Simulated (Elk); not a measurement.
# BaFeO3: moments or none, part 2 of 2

Wanted: the moments of BaFeO3 and the energy gained by spin polarisation.

Elk 11.2.3 (patched build); PBE with U = 4.50 eV on Fe d; all-electron APW+lo, Dirac cores, scalar-relativistic bands.

So far. Step 2 (Run 1 (ferro +)): After 26 cycles the largest moment stands at 3.92 μB.

The database entry behind the starting cell differs from later determinations by our own check (an axis about 1.3 % long against later determinations), so it need not match the best structure at ambient conditions.

## (3) Start 2: no spin polarisation

A run without seeds gives the energy of the state without moments.

elk.in

```
tasks
  0

xctype
  20

rgkmax
  7.0

nempty
  12

swidth
  0.003675

epsengy
  1e-05

maxscl
  100

lmaxi
  3

sppath
  './'

avec
  7.59669902100 0.00000000000 0.00000000000
  0.00000000000 7.59669902100 0.00000000000
  0.00000000000 0.00000000000 7.59669902100

atoms
  3
  'Ba.in'
  1
  0.0000000000 0.0000000000 0.0000000000   0.000000 0.000000 0.000000
  'Fe.in'
  1
  0.5000000000 0.5000000000 0.5000000000   0.000000 0.000000 0.000000
  'O.in'
  3
  0.5000000000 0.5000000000 0.0000000000   0.000000 0.000000 0.000000
  0.0000000000 0.5000000000 0.5000000000   0.000000 0.000000 0.000000
  0.5000000000 0.0000000000 0.5000000000   0.000000 0.000000 0.000000

ngridk
  8 8 8

dft+u
  1 1
  2 2 0.165372 0.000000
```

Run with:

```
$ OMP_NUM_THREADS=2 elk
```

Numbers of over 12 decimals in the logs are rounded to 6 here.

What it wrote:

```text
Warning(gndstate): forces or DFT+U at lmaxo under 8 : 6
  [figures from our tests cut]: type lmaxo 8 and lmaxapw 10

--- INFO.OUT ---
┌─────────────────────────┐
│ Elk code version 11.2.3 │
└─────────────────────────┘

All units are atomic (Hartree, Bohr, etc.)

┌─────────────────────────────────────────────────┐
│ Ground-state run starting from atomic densities │
└─────────────────────────────────────────────────┘

Lattice vectors :
   7.596699021       0.000000000       0.000000000
   0.000000000       7.596699021       0.000000000
   0.000000000       0.000000000       7.596699021

Species : 1 (Ba)
 parameters loaded from : Ba.in
 name : barium
 nuclear charge    :   -56.00000000
 electronic charge :    56.00000000
 atomic mass :    250331.8071
 muffin-tin radius :    2.800000000
 number of radial points in muffin-tin :   1393
 inner part over the whole radius :   0.9950032293E-02
 number on inner part of muffin-tin    :    996
 approximate nuclear radius :   0.9171481901E-04
 number of mesh points to nuclear radius :    504
 atomic positions (lattice), magnetic fields (Cartesian) :
  1 :   0.00000000  0.00000000  0.00000000    0.00000000  0.00000000  0.00000000

Species : 2 (Fe)
 parameters loaded from : Fe.in
 name : iron
 nuclear charge    :   -26.00000000
 electronic charge :    26.00000000
 atomic mass :    101799.2075
 muffin-tin radius :    2.141914006
 number of radial points in muffin-tin :    993
 inner part over the whole radius :   0.9919286542E-02
 number on inner part of muffin-tin    :    698
 approximate nuclear radius :   0.7160107270E-04
 number of mesh points to nuclear radius :    334
 atomic positions (lattice), magnetic fields (Cartesian) :
  1 :   0.50000000  0.50000000  0.50000000    0.00000000  0.00000000  0.00000000

Species : 3 (O)
 parameters loaded from : O.in
 name : oxygen
 nuclear charge    :   -8.000000000
 electronic charge :    8.000000000
 atomic mass :    29165.12205
 muffin-tin radius :    1.606435505
 number of radial points in muffin-tin :    593
 inner part over the whole radius :   0.9821042156E-02
 number on inner part of muffin-tin    :    406
 approximate nuclear radius :   0.5115538663E-04
 number of mesh points to nuclear radius :    174
 atomic positions (lattice), magnetic fields (Cartesian) :
  1 :   0.50000000  0.50000000  0.00000000    0.00000000  0.00000000  0.00000000
  2 :   0.00000000  0.50000000  0.50000000    0.00000000  0.00000000  0.00000000
  3 :   0.50000000  0.00000000  0.50000000    0.00000000  0.00000000  0.00000000

Total number of atoms per unit cell :    5
Total muffin-tin volume :    185.2095994
 ratio of muffin-tin to unit cell volume :   0.4224630518

Spin treatment :
 spin-unpolarised

Number of Bravais lattice symmetries :   48
Number of crystal symmetries         :   48
Crystal has inversion symmetry
Real symmetric eigensolver will be used

k-point grid :      8     8     8
k-point offset :    0.000000000       0.000000000       0.000000000
k-point set is reduced with full crystal symmetry group
Total number of k-points :       35

Muffin-tin radius times maximum |G+k| :    7.000000000
 using average radius
Maximum |G+k| for APW functions       :    3.585617181
Maximum (1/2)|G+k|²                   :    6.428325284
Maximum |G| for potential and density :    12.00000000
Constant for pseudocharge density :    8
 order of it for each species :   15  15  15
 order of it for pair densities of each species (exact exchange by exxq0 0: 15) :   15  12   5
Radial integration step length :    1

G-vector grid sizes :     30    30    30
Number of G-vectors :    12893

Maximum angular momentum used for
 APW functions            :    8
 outer part of muffin-tin :    6
 inner part of muffin-tin :    3

Number of empty states         :     60
Total number of valence states :     88
Total number of core states    :     52

Third-order local-orbitals added for an l without core states : T
Total number of local-orbitals :     65

Exchange-correlation functional :     20     0     0
 Perdew-Burke-Ernzerhof, Phys. Rev. Lett. 77, 3865 (1996)
 gradient requirement :    1
 generalised gradient approximation (GGA)

DFT+U calculation
 fully localised limit (FLL)
 see Phys. Rev. B 52, R5467 (1995)
 species : 2 (Fe), l = 2, U =   0.16537200, J =   0.00000000

Smearing type :    3
 Fermi-Dirac
Smearing width :   0.3675000000E-02
Effective electronic temperature (K) :    1160.473216

Mixing type :    3
 Broyden mixing, J. Phys. A: Math. Gen. 17, L317 (1984)

Kohn-Sham potential initialised from atomic data

┌──────────────────────────────┐
│ Self-consistent loop started │
└──────────────────────────────┘

┌─────────────────┐
│ Loop number : 1 │
└─────────────────┘

Energies :
 Fermi                       :     0.139792
 sum of occupied eigenvalues :     -5867.6039869441
 electron kinetic            :      10196.004380151
 core electron kinetic       :      9748.6373989785
 Coulomb                     :     -19554.963212772
 Coulomb potential           :     -15703.681752610
 nuclear-nuclear             :     -1027.0915150280
 electron-nuclear            :     -21372.902958174
 Hartree                     :      2845.0312604302
 Madelung                    :     -11703.122336467
 xc potential                :     -359.92661448533
 exchange                    :     -274.43966490672
 correlation                 :     -5.063001
 DFT+U                       :     0.198731
 electron entropic           :    -0.85638834167809E-02
 total energy                :     -9638.2713314015

Density of states at Fermi energy :    203.5919592
 (states/Hartree/unit cell)

Estimated indirect band gap :   0.4163381867E-03
 from k-point 22 to k-point 24
Estimated direct band gap   :   0.3457170179E-02
 at k-point 22

Charges :
 core                        :    52.00000000
 valence                     :    54.00000000
 interstitial                :    6.706541623
 muffin-tins (core leakage)
  species : 1 (Ba)
   atom 1                    :    53.61803305     (  0.5191472709E-05)
  species : 2 (Fe)
   atom 1                    :    22.86102997     ( -0.2192823700E-06)
  species : 3 (O)
   atom 1                    :    7.604798453     ( -0.1720431864E-06)
   atom 2                    :    7.604798453     ( -0.1720431864E-06)
   atom 3                    :    7.604798453     ( -0.1720431864E-06)
 total in muffin-tins        :    99.29345838
 total calculated charge     :    105.9994920
 total charge                :    106.0000000
 error                       :   0.5079686888E-03

[... earlier loops left out ...]

┌──────────────────┐
│ Loop number : 36 │
└──────────────────┘

Energies :
 Fermi                       :     0.228083
 sum of occupied eigenvalues :     -5853.3799891377
 electron kinetic            :      10203.036698673
 core electron kinetic       :      9748.0846756475
 Coulomb                     :     -19561.390401039
 Coulomb potential           :     -15691.928163412
 nuclear-nuclear             :     -1027.0915150280
 electron-nuclear            :     -21397.190928439
 Hartree                     :      2862.8920424279
 Madelung                    :     -11715.426319333
 xc potential                :     -364.48852439862
 exchange                    :     -274.73057907030
 correlation                 :     -5.084156
 DFT+U                       :     0.327224
 electron entropic           :    -0.95053597690357E-02
 total energy                :     -9637.8507186978

Density of states at Fermi energy :    225.5912480
 (states/Hartree/unit cell)

Estimated indirect band gap :   0.5296863491E-03
 from k-point 25 to k-point 12
Estimated direct band gap   :   0.5375502386E-02
 at k-point 24

Charges :
 core                        :    52.00000000
 valence                     :    54.00000000
 interstitial                :    6.757133285
 muffin-tins (core leakage)
  species : 1 (Ba)
   atom 1                    :    53.74481901     (  0.5060969528E-05)
  species : 2 (Fe)
   atom 1                    :    24.24929300     ( -0.2192831197E-06)
  species : 3 (O)
   atom 1                    :    7.082918233     ( -0.1696549887E-06)
   atom 2                    :    7.082918233     ( -0.1696549887E-06)
   atom 3                    :    7.082918233     ( -0.1696549887E-06)
 total in muffin-tins        :    99.24286671
 total calculated charge     :    105.9996705
 total charge                :    106.0000000
 error                       :   0.3294656881E-03

┌──────────────────────────────┐
│ Self-consistent loop stopped │
└──────────────────────────────┘

Warning : forces or DFT+U at lmaxo under 8 : 6

Wrote STATE.OUT
```

Run time: 11 min. Hardware: 2 threads of Arm Neoverse N1, shared host; peak memory 0.25 GiB; 21 min of CPU time.

Numbers from this step:

```
density of states at the Fermi level : 8.290 states/eV/cell
final state                          : non-magnetic (no spin polarisation)
```

It lies 2874 meV a seeded atom over the first start.

## (4) The states side by side

These are free energies at a smearing of 0.1 eV, so its entropy term is in the differences. They are divided by the number of seeded atoms, so that cells of unlike size compare.

Orders:

| start | final state | typed order kept | energy over the lowest (meV a seeded atom) | largest sphere moment (μB) | net moment (μB a primitive cell) | DOS at the Fermi level (states/eV a primitive cell) | mesh matched | CPU time (s) |
| --- | --- | --- | --- | --- | --- | --- | --- | --- |
| ferro + | ferromagnetic | yes | 0 | 3.916 | 4.231 | 1.922 | yes | 2841 |
| no spin polarisation | non-magnetic | - | 2874 | 0 | 0 | 8.29 | yes | 1240 |

## (5) Spin–orbit coupling

Orbital moments arise only with spin–orbit coupling, and measured moments hold them.

The run goes on from the saved lowest state, with the moments along the z axis of the cell.

elk.in: that of step 3 with these lines changed.

```diff
@@ -1,3 +1,4 @@
 tasks
-  0
+  1
+  15
 
@@ -15,2 +16,5 @@
 
+reducebf
+  0.6
+
 epsengy
@@ -23,2 +27,11 @@
   3
+
+spinpol
+  .true.
+
+spinorb
+  .true.
+
+cmagz
+  .true.
 
@@ -39,3 +52,3 @@
   1
-  0.5000000000 0.5000000000 0.5000000000   0.000000 0.000000 0.000000
+  0.5000000000 0.5000000000 0.5000000000   0.000000 0.000000 -0.000400
   'O.in'
```

Run with:

```
$ OMP_NUM_THREADS=2 elk
```

What it wrote:

```text
┌─────────────────────────┐
│ Elk code version 11.2.3 │
└─────────────────────────┘

All units are atomic (Hartree, Bohr, etc.)

┌──────────────────────────────────────────┐
│ Ground-state run resuming from STATE.OUT │
└──────────────────────────────────────────┘

Lattice vectors :
   7.596699021       0.000000000       0.000000000
   0.000000000       7.596699021       0.000000000
   0.000000000       0.000000000       7.596699021

Species : 1 (Ba)
 muffin-tin radius :    2.800000000
 atomic positions (lattice), magnetic fields (Cartesian) :
  1 :   0.00000000  0.00000000  0.00000000    0.00000000  0.00000000  0.00000000

Species : 2 (Fe)
 muffin-tin radius :    2.141914006
 atomic positions (lattice), magnetic fields (Cartesian) :
  1 :   0.50000000  0.50000000  0.50000000    0.00000000  0.00000000  0.00000000

Species : 3 (O)
 muffin-tin radius :    1.606435505
 atomic positions (lattice), magnetic fields (Cartesian) :
  1 :   0.50000000  0.50000000  0.00000000    0.00000000  0.00000000  0.00000000
  2 :   0.00000000  0.50000000  0.50000000    0.00000000  0.00000000  0.00000000
  3 :   0.50000000  0.00000000  0.50000000    0.00000000  0.00000000  0.00000000

Total number of atoms per unit cell :    5
Total muffin-tin volume :    185.2095994
 ratio of muffin-tin to unit cell volume :   0.4224630518

Spin treatment :
 spin-polarised
 spin-orbit coupling
 global magnetic field (Cartesian) :    0.000000000       0.000000000       0.000000000
 collinear magnetisation in z-direction

Number of Bravais lattice symmetries :   48
Number of crystal symmetries         :    8
Crystal has inversion symmetry
Real symmetric eigensolver will be used

k-point grid :      8     8     8
k-point offset :    0.000000000       0.000000000       0.000000000
k-point set is reduced with full crystal symmetry group
Total number of k-points :       90

Muffin-tin radius times maximum |G+k| :    7.000000000
 using average radius
Maximum |G+k| for APW functions       :    3.585617181
Maximum (1/2)|G+k|²                   :    6.428325284
Maximum |G| for potential and density :    12.00000000
Constant for pseudocharge density :    8
 order of it for each species :   15  15  15
 order of it for pair densities of each species (exact exchange by exxq0 0: 15) :   15  12   5
Radial integration step length :    1

G-vector grid sizes :     30    30    30
Number of G-vectors :    12893

Maximum angular momentum used for
 APW functions            :    8
 outer part of muffin-tin :    6

Number of empty states         :     60
Total number of valence states :    176
Total number of core states    :     52

Third-order local-orbitals added for an l without core states : T
Total number of local-orbitals :     65

Exchange-correlation functional :     20     0     0
 Perdew-Burke-Ernzerhof, Phys. Rev. Lett. 77, 3865 (1996)
 gradient requirement :    1
 generalised gradient approximation (GGA)

DFT+U calculation
 fully localised limit (FLL)
 see Phys. Rev. B 52, R5467 (1995)
 species : 2 (Fe), l = 2, U =   0.16537200, J =   0.00000000

Smearing type :    3
 Fermi-Dirac
Smearing width :   0.3675000000E-02
Effective electronic temperature (K) :    1160.473216

Mixing type :    3
 Broyden mixing, J. Phys. A: Math. Gen. 17, L317 (1984)

Potential read in from STATE.OUT

┌──────────────────────────────┐
│ Self-consistent loop started │
└──────────────────────────────┘

[... earlier loops left out ...]

┌──────────────────┐
│ Loop number : 16 │
└──────────────────┘

[key lines of the parts left out:]
total energy                :     -9637.9624687514
```

Wall time 41 min (2 threads); peak memory 0.37 GiB.

The run was cut off at its time limit.

It was cut off while still iterating. More time helps where the residual falls; where it has stalled, the mixing must change.

After 15 loops the RMS change of the potential stands at 2e-06 Ha, still falling.

## (6) Summary of results

```yaml
lower_run: with moments
largest_site_moment: 3.92 μB
run_without_spin_seeds_over_the_lowest: 2874 meV a seeded atom
```

**Reading.** The crystal holds moments, up to 3.92 μB, and gains 2874 meV a seeded atom by them. Under a U a spinless open shell is left with part-filled orbitals, which the U penalises, so its energy is no clean measure of what the moments gain. No antiferromagnetic order was tried, so the session says nothing on how the moments order. The net moment is no whole number, as in a metal, where a U can create or inflate moments that the crystal lacks. With a GGA and lmaxo under 10 this build's totals carry angular errors that reach some ten meV an atom in oxides, so smaller differences are in doubt.

[Logs and program files are shortened in this print: banners, set-up blocks, solver, clock and traceback lines can be left out without a mark of their own.]

[Logs are printed without paths, hosts, clocks, repeated set-up lines and the standing remarks that a program may print on its own settings, such as how far it seeks lower states.]

[Hosts, paths, dates, database ids (printed as entryN), source tags and the programs' standing remarks are cut or masked in the printed files.]

[Where a cell is said to come from a database of computed structures, the database is the Materials Project.]
